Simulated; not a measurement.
**C (Fd-3m): Nb_C, q = −1**

How does the lattice of C (Fd-3m) respond to Nb_C at charge −1, and which states lie at the filling edge? The model is a cell of 128 host atoms with 1 C taken out and 1 Nb put in.

Calculated with an electronic-structure code; plane-wave PAW DFT, PBEsol; relaxation and single points of a defect supercell at fixed charge in a uniform background.

## Step 1: The starting structure

The cell holds 128 atoms: 127 C and 1 Nb. Cell: a = 10.052 Å, b = 10.052 Å, c = 10.052 Å, α = 60.0°, β = 60.0°, γ = 60.0°. It derives from C (space group Fd-3m). Nearest the centre at fractional (0.500, 0.500, 0.500): Nb85 at 0.00 Å, C86 at 1.54 Å, C54 at 1.54 Å, C78 at 1.54 Å, C84 at 1.54 Å, C53 at 2.51 Å, C55 at 2.51 Å, C83 at 2.51 Å. The cell carries charge −1.

The host's dielectric constants go in as inputs: 5.87 for the electrons alone, 5.87 with the ions, from a response run on this crystal (DFPT, PBEsol) at that run's own cell.

The cell's shortest repeat is 10.1 Å.

## Step 2: Relaxation, PBEsol

Each atom starts 0.05 Å or so off its site in a random direction: a symmetric start keeps its symmetry, and would miss off-centre moves and Jahn–Teller distortions. Forces are taken at one point at (¼, ¼, ¼). The cell holds 1 electron more than the neutral one, with a uniform background that keeps it neutral on the whole.

A first try with fixed occupations did not converge (60 cycles in all, 38 s). This run has a Fermi–Dirac width of 0.01 eV.

The input, qm1.relax_smeared/input.yaml:

```yaml
crystal:
  lattice:
    - [0.0, 7.10752372, 7.10752372]
    - [7.10752372, 0.0, 7.10752372]
    - [7.10752372, 7.10752372, 0.0]
  atoms:
    - { symbol: C, position: [0.0, 0.0, 0.0] }
    - { symbol: C, position: [0.0625, 0.0625, 0.0625] }
[... 19 atom lines left out ...]
    - { symbol: C, position: [0.0625, 0.5625, 0.5625] }
[... 1 atom line left out ...]
    - { symbol: C, position: [0.0625, 0.5625, 0.8125] }
[... 21 atom lines left out ...]
    - { symbol: C, position: [0.3125, 0.3125, 0.5625] }
    - { symbol: C, position: [0.25, 0.25, 0.75] }
    - { symbol: C, position: [0.3125, 0.3125, 0.8125] }
[... 3 atom lines left out ...]
    - { symbol: C, position: [0.3125, 0.5625, 0.3125] }
    - { symbol: C, position: [0.25, 0.5, 0.5] }
    - { symbol: C, position: [0.3125, 0.5625, 0.5625] }
    - { symbol: C, position: [0.25, 0.5, 0.75] }
    - { symbol: C, position: [0.3125, 0.5625, 0.8125] }
[... 2 atom lines left out ...]
    - { symbol: C, position: [0.25, 0.75, 0.25] }
    - { symbol: C, position: [0.3125, 0.8125, 0.3125] }
    - { symbol: C, position: [0.25, 0.75, 0.5] }
    - { symbol: C, position: [0.3125, 0.8125, 0.5625] }
    - { symbol: C, position: [0.25, 0.75, 0.75] }
[... 6 atom lines left out ...]
    - { symbol: C, position: [0.5625, 0.0625, 0.5625] }
[... 1 atom line left out ...]
    - { symbol: C, position: [0.5625, 0.0625, 0.8125] }
[... 3 atom lines left out ...]
    - { symbol: C, position: [0.5625, 0.3125, 0.3125] }
    - { symbol: C, position: [0.5, 0.25, 0.5] }
    - { symbol: C, position: [0.5625, 0.3125, 0.5625] }
    - { symbol: C, position: [0.5, 0.25, 0.75] }
    - { symbol: C, position: [0.5625, 0.3125, 0.8125] }
[... 1 atom line left out ...]
    - { symbol: C, position: [0.5625, 0.5625, 0.0625] }
    - { symbol: C, position: [0.5, 0.5, 0.25] }
    - { symbol: C, position: [0.5625, 0.5625, 0.3125] }
    - { symbol: Nb, position: [0.5, 0.5, 0.5] }
    - { symbol: C, position: [0.5625, 0.5625, 0.5625] }
    - { symbol: C, position: [0.5, 0.5, 0.75] }
    - { symbol: C, position: [0.5625, 0.5625, 0.8125] }
[... 1 atom line left out ...]
    - { symbol: C, position: [0.5625, 0.8125, 0.0625] }
    - { symbol: C, position: [0.5, 0.75, 0.25] }
    - { symbol: C, position: [0.5625, 0.8125, 0.3125] }
    - { symbol: C, position: [0.5, 0.75, 0.5] }
    - { symbol: C, position: [0.5625, 0.8125, 0.5625] }
[... 7 atom lines left out ...]
    - { symbol: C, position: [0.8125, 0.0625, 0.5625] }
[... 4 atom lines left out ...]
    - { symbol: C, position: [0.75, 0.25, 0.25] }
    - { symbol: C, position: [0.8125, 0.3125, 0.3125] }
    - { symbol: C, position: [0.75, 0.25, 0.5] }
    - { symbol: C, position: [0.8125, 0.3125, 0.5625] }
    - { symbol: C, position: [0.75, 0.25, 0.75] }
[... 2 atom lines left out ...]
    - { symbol: C, position: [0.8125, 0.5625, 0.0625] }
    - { symbol: C, position: [0.75, 0.5, 0.25] }
    - { symbol: C, position: [0.8125, 0.5625, 0.3125] }
    - { symbol: C, position: [0.75, 0.5, 0.5] }
[... 5 atom lines left out ...]
    - { symbol: C, position: [0.75, 0.75, 0.25] }
[... 4 atom lines left out ...]
    - { symbol: C, position: [0.8125, 0.8125, 0.8125] }
  host:
    repeats: [4, 4, 4]
    atoms:
      - { symbol: C, position: [0.0, 0.0, 0.0] }
      - { symbol: C, position: [0.25, 0.25, 0.25] }
total_charge: -1
basis:
  ecutwfc: 420
  xc_grid: 2
hamiltonian:
  xc: pbesol
  pseudopotentials: { kind: paw, paw: { folder: soft_1 }, xc_functional: pbe }
kpoints:
  mp_grid: { grid: [1, 1, 1], shift: [0.25, 0.25, 0.25] }
scf:
  occupations: { method: fermi_dirac, width: 0.01 }
  max_iter: 60
output:
  forces: true
  charged_corrections:
    epsilon: 5.87
    static_epsilon: 5.87
    defect_position: [0.5, 0.5, 0.5]
relax:
  f_tol: 0.02
  max_steps: 80
  random_displacement: { amplitude: 0.05, seed: 8260 }
checkpoint:
  write: "../qm1.relax_smeared.run"
  compress: false
  write_wavefunctions: true
  write_every: 100000
```

Command:

```sh
dft run input.yaml --threads 4 --pin off --max-ram 15073MiB --backend cpu --events-out ev --progress --plain --runs-dir out
```

Numbers of over 12 decimals in the logs are rounded to 6 here.

What it wrote:

```text
[... repeated set-up lines and file paths are left out, and long positions are rounded to six places ...]
Engine: dft, x86_64-unknown-linux-gnu
Pseudopotentials: kind: paw
Pseudopotential: C, paw, valence charge 4, recommended cutoff 420 eV (normal), soft_1/C.paw
Pseudopotential: Nb, paw, valence charge 13, recommended cutoff 420 eV (normal), soft_1/Nb.paw
Functional definition: PBEsol
  exchange = pbesol_x
  correlation = pbesol_c
Crystal: 128 atoms, lattice volume = 718.100 Å³
Basis set: ecut = 420 eV, 14163 PW (Γ), exchange–correlation on 144×144×144 points (8 copies of the dense FFT grid, shifted against one another)
Bands: 389, of which v1, the nominal top of the filled ones, is band 261 counted from 1 (260 counted from 0)
Symmetry: 1 space group operations
k-points: 1
Non-local potential: C, projectors of the file, l = 0: 2, l = 1: 2, l = 2: 1
Non-local potential: Nb, projectors of the file, l = 0: 3, l = 1: 2, l = 2: 2, l = 3: 1
PAW form: soft (Blöchl's): semilocal exchange-correlation on the pseudo side does not see the compensation charge
PAW frozen core: C, regenerated for the run's functional, and the local potential with it (the file was generated under x = pbe(κ = 0.804, μ = 0.219515), c = pbe(β = 0.066725))
PAW frozen core: Nb, regenerated for the run's functional, and the local potential with it (the file was generated under x = pbe(κ = 0.804, μ = 0.219515), c = pbe(β = 0.066725))
PAW one-centre angular grid: C, 110 points (default); XC on 64 Gauss nodes
PAW one-centre angular grid: Nb, 590 points (default); XC on 64 Gauss nodes
Initial density: superposition of atomic densities (chi_scale 0.1, normalization cell, long waves kept (reshape's long-wave potential 0.32 eV rms))
Initial wavefunctions: pseudopotential atomic-orbital guess
Functional: x = pbesol(κ = 0.804, μ = 0.123457), c = pbesol(β = 0.046)
SCF iter   1: F=—  HF=-35821.857600 eV  |F-HF|=—  |Δ(HF+E_count)|=         —  Δρ=1.52e-1  dr2=2.24e2  ethr=3.10e-3  ⟨swp⟩=6.0  Hψ=1564  notcnv=0  defer=118
preconditioner: auto → Resta (q_TF=auto, 2.587 Å⁻¹)  ε∞=4.4  [insulator: Δε(μ)=0.322 eV  Ē_g=17.023 eV  σ=0.010 eV  W_gap=1.00  n_scr=180 (ndim 8)  ℏωp=31.4 eV  f_vac=0.000  D(μ)=0.00/eV (n_scr^D=0)  ε∞_Penn≈4.4]
SCF iter   2: F=—  HF=-35778.667570 eV  |F-HF|=—  |Δ(HF+E_count)|=    4.32e1  Δρ=8.17e-2  dr2=4.57e1  ethr=3.10e-3  ⟨swp⟩=3.0  Hψ=732  notcnv=0  defer=117
SCF iter   3: F=—  HF=-35764.005461 eV  |F-HF|=—  |Δ(HF+E_count)|=    1.47e1  Δρ=2.21e-2  dr2=3.45e0  ethr=3.10e-3  ⟨swp⟩=2.0  Hψ=715  notcnv=0  defer=121
SCF iter   4: F=—  HF=-35763.412971 eV  |F-HF|=—  |Δ(HF+E_count)|=   5.92e-1  Δρ=1.41e-2  dr2=1.14e0  ethr=6.61e-4  ⟨swp⟩=3.0  Hψ=717  notcnv=0  defer=121
SCF iter   5: F=—  HF=-35763.325783 eV  |F-HF|=—  |Δ(HF+E_count)|=   8.72e-2  Δρ=1.13e-2  dr2=6.64e-1  ethr=2.18e-4  ⟨swp⟩=2.0  Hψ=536  notcnv=0  defer=121
SCF iter   6: F=—  HF=-35763.265225 eV  |F-HF|=—  |Δ(HF+E_count)|=   6.06e-2  Δρ=4.53e-3  dr2=1.18e-1  ethr=1.27e-4  ⟨swp⟩=2.0  Hψ=450  notcnv=0  defer=121
SCF iter   7: F=—  HF=-35763.264149 eV  |F-HF|=—  |Δ(HF+E_count)|=   1.08e-3  Δρ=3.98e-3  dr2=8.20e-2  ethr=2.25e-5  ⟨swp⟩=2.0  Hψ=273  notcnv=0  defer=121
SCF iter   8: F=—  HF=-35763.261691 eV  |F-HF|=—  |Δ(HF+E_count)|=   2.46e-3  Δρ=2.12e-3  dr2=2.23e-2  ethr=1.57e-5  ⟨swp⟩=2.0  Hψ=269  notcnv=0  defer=121
SCF iter   9: F=—  HF=-35763.261680 eV  |F-HF|=—  |Δ(HF+E_count)|=   1.16e-5  Δρ=2.12e-3  dr2=2.33e-2  ethr=4.28e-6  ⟨swp⟩=2.0  Hψ=269  notcnv=0  defer=121
SCF iter  10: F=—  HF=-35763.260916 eV  |F-HF|=—  |Δ(HF+E_count)|=   7.64e-4  Δρ=1.03e-3  dr2=5.47e-3  ethr=4.28e-6  ⟨swp⟩=1.0  Hψ=268  notcnv=0  defer=121
SCF iter  11: F=—  HF=-35763.260007 eV  |F-HF|=—  |Δ(HF+E_count)|=   9.08e-4  Δρ=5.92e-5  dr2=1.71e-5  ethr=1.05e-6  ⟨swp⟩=1.0  Hψ=268  notcnv=0  defer=121
SCF iter  12: F=—  HF=-35763.260008 eV  |F-HF|=—  |Δ(HF+E_count)|=   2.74e-7  Δρ=6.75e-5  dr2=2.27e-5  ethr=1.92e-9  ⟨swp⟩=4.0  Hψ=965  notcnv=0
SCF iter  13: F=-35763.260006 eV  HF=-35763.260007 eV  |F-HF|=8.44e-8  |Δ(HF+E_count)|=   1.04e-6  Δρ=4.83e-6  dr2=1.51e-7  ethr=1.92e-9  ⟨swp⟩=2.0  Hψ=923  notcnv=0
SCF 1 converged in 13 iterations: F = -35763.260006 eV  dr2 = 1.51e-7
  greatest PAW one-centre occupation: 0.997 electrons in one spin orbital (limit 2), on the Nb atom at site 84 (counted from 0), in its partial waves of l = 0
relax step   1: F+E_penalty+E_count = -35763.26000648 eV  Δ(F+E_penalty+E_count) = +0.000e0 eV  max|allowed force component| = 1.830e1 eV/Å  Δτ_max = 0.0000 Å  (13 SCF iters, dr2 threshold 1.00e-5 eV, accepted)
[... the SCF cycles and remarks between the steps are left out from here to the last step ...]
relax step   2: F+E_penalty+E_count = -35782.88069521 eV  Δ(F+E_penalty+E_count) = -1.962e1 eV  max|allowed force component| = 7.473e0 eV/Å  Δτ_max = 0.1976 Å  (13 SCF iters, dr2 threshold 1.00e-4 eV, accepted)
relax step   3: F+E_penalty+E_count = -35788.16150195 eV  Δ(F+E_penalty+E_count) = -5.281e0 eV  max|allowed force component| = 2.572e-1 eV/Å  Δτ_max = 0.2000 Å  (15 SCF iters, dr2 threshold 1.00e-4 eV, accepted)
relax step   4: F+E_penalty+E_count = -35788.18521407 eV  Δ(F+E_penalty+E_count) = -2.371e-2 eV  max|allowed force component| = 5.620e-2 eV/Å  Δτ_max = 0.0097 Å  (7 SCF iters, dr2 threshold 4.13e-6 eV, accepted)
relax step   5: F+E_penalty+E_count = -35788.18452507 eV  Δ(F+E_penalty+E_count) = +6.890e-4 eV  max|allowed force component| = 9.198e-2 eV/Å  Δτ_max = 0.0110 Å  (9 SCF iters, rejected (line search))
SCF iter   1: F=—  HF=-35788.187183 eV  |F-HF|=—  |Δ(HF+E_count)|=         —  Δρ=7.36e-4  dr2=2.51e-3  ethr=7.63e-6  ⟨swp⟩=6.0  Hψ=915  notcnv=0  defer=121
SCF iter   2: F=—  HF=-35788.188136 eV  |F-HF|=—  |Δ(HF+E_count)|=   9.53e-4  Δρ=2.86e-3  dr2=3.84e-2  ethr=4.82e-7  ⟨swp⟩=2.0  Hψ=710  notcnv=0  defer=121
SCF iter   3: F=—  HF=-35788.187008 eV  |F-HF|=—  |Δ(HF+E_count)|=   1.13e-3  Δρ=7.23e-4  dr2=2.45e-3  ethr=4.82e-7  ⟨swp⟩=2.0  Hψ=530  notcnv=0  defer=121
SCF iter   4: F=—  HF=-35788.186898 eV  |F-HF|=—  |Δ(HF+E_count)|=   1.10e-4  Δρ=9.78e-5  dr2=4.77e-5  ethr=4.69e-7  ⟨swp⟩=2.0  Hψ=269  notcnv=0  defer=121
SCF iter   5: F=—  HF=-35788.186140 eV  |F-HF|=—  |Δ(HF+E_count)|=   7.57e-4  Δρ=8.92e-5  dr2=3.84e-5  ethr=9.14e-9  ⟨swp⟩=2.0  Hψ=529  notcnv=0  defer=121
SCF iter   6: F=—  HF=-35788.186140 eV  |F-HF|=—  |Δ(HF+E_count)|=   7.91e-7  Δρ=5.16e-5  dr2=1.34e-5  ethr=7.35e-9  ⟨swp⟩=1.0  Hψ=268  notcnv=0  defer=121
SCF iter   7: F=—  HF=-35788.186139 eV  |F-HF|=—  |Δ(HF+E_count)|=   4.07e-7  Δρ=2.03e-5  dr2=2.58e-6  ethr=2.56e-9  ⟨swp⟩=1.0  Hψ=268  notcnv=0  defer=121
SCF iter   8: F=—  HF=-35788.186139 eV  |F-HF|=—  |Δ(HF+E_count)|=   1.92e-7  Δρ=3.24e-6  dr2=2.11e-7  ethr=4.94e-10  ⟨swp⟩=2.0  Hψ=274  notcnv=0  defer=121
SCF iter   9: F=-35788.186139 eV  HF=-35788.186139 eV  |F-HF|=5.63e-8  |Δ(HF+E_count)|=   4.15e-8  Δρ=1.54e-6  dr2=6.27e-8  ethr=1.92e-11  ⟨swp⟩=4.0  Hψ=920  notcnv=0
SCF 6 converged in 9 iterations: F = -35788.186139 eV  dr2 = 6.27e-8
relax step   6: F+E_penalty+E_count = -35788.18613896 eV  Δ(F+E_penalty+E_count) = -9.249e-4 eV  max|allowed force component| = 1.044e-2 eV/Å  Δτ_max = 0.0053 Å  (9 SCF iters, accepted)
NSCF: frozen V_eff on 1 k-points
the band table was solved once a step of the walk had ended and its energy, with any forces and stress, was formed, with the checks that follow a solve (1726 applications of the Hamiltonian). They found nothing against the state; [...]
SCF converged after 9 iterations
Free energy (F): -35788.186139 eV
Harris-Foulkes:  -35788.186139 eV  (|F-HF|=5.63e-8)
Internal energy: -35788.158413 eV  (E = F + TS)
E sigma→0 (E₀):  -35788.172276 eV
Entropy (-TS):   -0.027726 eV (-0.217 meV/atom)
Fermi energy:    17.184096 eV
--- Per-component energies (eV) ---
  E_band       = 2357.905564
  E_kinetic    = 11920.349012
  E_local      = -7674.349594  (includes V_loc(G=0)·N_el)
  E_nonlocal   = 3032.217303
  E_hartree    = 1957.425310
  E_xc         = -6224.621763
  E_vxc        = -7710.120965  (∫ρ·V_xc dr)
  E_paw        = -15239.651926  (= ΣΔE_a)
  E_vpaw       = -1125.042617  (= ΣTr[D̂ρ^β])
  E_aug_tail   = 0.002649  (compensation charges beyond the density's cutoff)
  E_ewald      = -23562.397875
  E_core_change = 2.868471  (= ΣΔE_core)
  E_smearing   = -0.027726  (= −TS)
  E_closure    = 0.000000  (closes the sum)
  E_deformation_potential = -22.292421  (in the stress; not in F)
  Σ components = -35788.186139   (vs F -35788.186139, Δ=0.00e0)
--- Forces (eV/Å), atoms counted from 1 ---
  atom   1  C      0.00039331    -0.00069306     0.00059284
  atom   2  C     -0.00443884    -0.00079834    -0.00182767
  [... 50 atoms left out ...]
  atom  53  C      0.00160481     0.00386454     0.00207138
  atom  54  C     -0.00413159    -0.00444255     0.00289125
  atom  55  C     -0.00088631    -0.00172411    -0.00007509
  [... 5 atoms left out ...]
  atom  61  C     -0.00116803    -0.00047792    -0.00265701
  [... 16 atoms left out ...]
  atom  78  C     -0.00059512    -0.00586439     0.00403851
  atom  79  C     -0.00055797    -0.00118188     0.00231858
  [... 4 atoms left out ...]
  atom  84  C      0.00241568     0.00230387    -0.00515230
  atom  85  Nb     0.00906936    -0.00490272    -0.00294186
  atom  86  C     -0.00411068     0.00937483    -0.00576935
  atom  87  C     -0.00539865    -0.00559508    -0.00016752
  [... 41 atoms left out ...]
  max |Σ_I F_I| component: 6.92e-5 eV/Å
--- Charged-cell corrections in eV (Makov–Payne, q = -1.000 e, ε = 5.870) ---
  F (periodic)     = -35788.186139  (uncorrected; the corrections below are reported, never added to it)
  E_corr1          = +0.395605  (monopole, q²α_M/2εL)
  F Makov-Payne    = -35787.790534  (F + E_corr1; no measured alignment; for a localised charge, not one spread in a band: unchecked)
  no potential alignment in this run, which stands beside a crystal: run the host's input off dft write-host-input, and read the two finished runs by dft place-levels (neither reads a slab, a wire or a sheet, whose cell leaves a vacuum)
--- Band table (eV) ---
  k-point 0: bands = ["-37.2443", "-14.1510", "-14.1476", "-14.1462", [... 381 left out ...] "24.6842", "24.6843", "24.7935", "24.7936"]
--- Relaxed structure (6 steps of the walk, 5 accepted, 0 SCFs on fresh bases) ---
  F+E_penalty+E_count = -35788.18613896 eV   max|allowed force component| = 1.044e-2 eV/Å
  atoms:
    - { symbol: C, position: [-5.1432309699220226e-5, -0.000210, -0.000134] }
    - { symbol: C, position: [0.062504, 0.062356, 0.062424] }
    [... 50 atoms left out ...]
    - { symbol: C, position: [0.242381, 0.501456, 0.501525] }
    - { symbol: C, position: [0.270157, 0.576631, 0.576732] }
    - { symbol: C, position: [0.242937, 0.501195, 0.754065] }
    [... 5 atoms left out ...]
    - { symbol: C, position: [0.242943, 0.753981, 0.501278] }
    [... 16 atoms left out ...]
    - { symbol: C, position: [0.576831, 0.269774, 0.576800] }
    - { symbol: C, position: [0.501339, 0.242743, 0.754090] }
    [... 4 atoms left out ...]
    - { symbol: C, position: [0.576844, 0.576709, 0.269872] }
    - { symbol: Nb, position: [0.499471, 0.499003, 0.499113] }
    - { symbol: C, position: [0.576023, 0.575977, 0.575970] }
    - { symbol: C, position: [0.501634, 0.501507, 0.753865] }
    [... 41 atoms left out ...]
```

It took 82 s on 4 threads of Intel Xeon 6975P-C (Granite Rapids), shared host; peak memory 2 GiB; 4.8 min of CPU time.

Step by step:

| step | energy less that of the first step (eV) | largest force component (eV/Å) |
| --- | --- | --- |
| 1 | 0.0000 | 18.3044 |
| 2 | -19.6207 | 7.4728 |
| 3 | -24.9015 | 0.2572 |
| 4 | -24.9252 | 0.0562 |
| 5 | -24.9245 | 0.0920 |
| 6 | -24.9261 | 0.0104 |

Relaxation step 5 was tried and not accepted.

The atoms that moved most (Å, from the sites as typed, ahead of the random displacement, the mean shift of all atoms taken out):

| atom | dx | dy | dz | length |
| --- | --- | --- | --- | --- |
| C78 | -0.200 | 0.205 | -0.200 | 0.349 |
| C84 | -0.200 | -0.200 | 0.204 | 0.349 |
| C54 | 0.204 | -0.199 | -0.199 | 0.347 |
| C86 | 0.194 | 0.193 | 0.193 | 0.335 |
| C77 | -0.043 | 0.023 | -0.043 | 0.065 |
| C83 | -0.043 | -0.043 | 0.023 | 0.065 |
| C53 | 0.023 | -0.042 | -0.042 | 0.064 |
| C93 | 0.041 | 0.024 | 0.040 | 0.062 |

The largest force component ends at 0.0104 eV/Å, within the tolerance of 0.02 eV/Å. The energy fell by 24.93 eV, counted from the randomly displaced start.

Neighbours of Nb85 at the end:

| atom | distance (Å) |
| --- | --- |
| C78 | 1.881 |
| C84 | 1.881 |
| C54 | 1.882 |
| C86 | 1.891 |
| C77 | 2.559 |
| C83 | 2.559 |
| C53 | 2.560 |
| C109 | 2.568 |
| C115 | 2.568 |
| C79 | 2.569 |
| C91 | 2.570 |
| C55 | 2.571 |
| C61 | 2.571 |
| C117 | 2.583 |
| C87 | 2.584 |
| C93 | 2.585 |

(Continued in part 2 of 2.)

[Logs are printed without paths, hosts, clocks, repeated set-up lines and the standing remarks that a program may print on its own settings, such as how far it seeks lower states.]

[Hosts, paths, dates, database ids (printed as entryN), source tags and the programs' standing remarks are cut or masked in the printed files.]

[A defect's name tells the site on which it was built; relaxed atoms can leave that site.]

[For some hosts the program warned that the k-mesh of the response run may be too coarse for force constants and the static dielectric constant; such warnings are not shown here.]
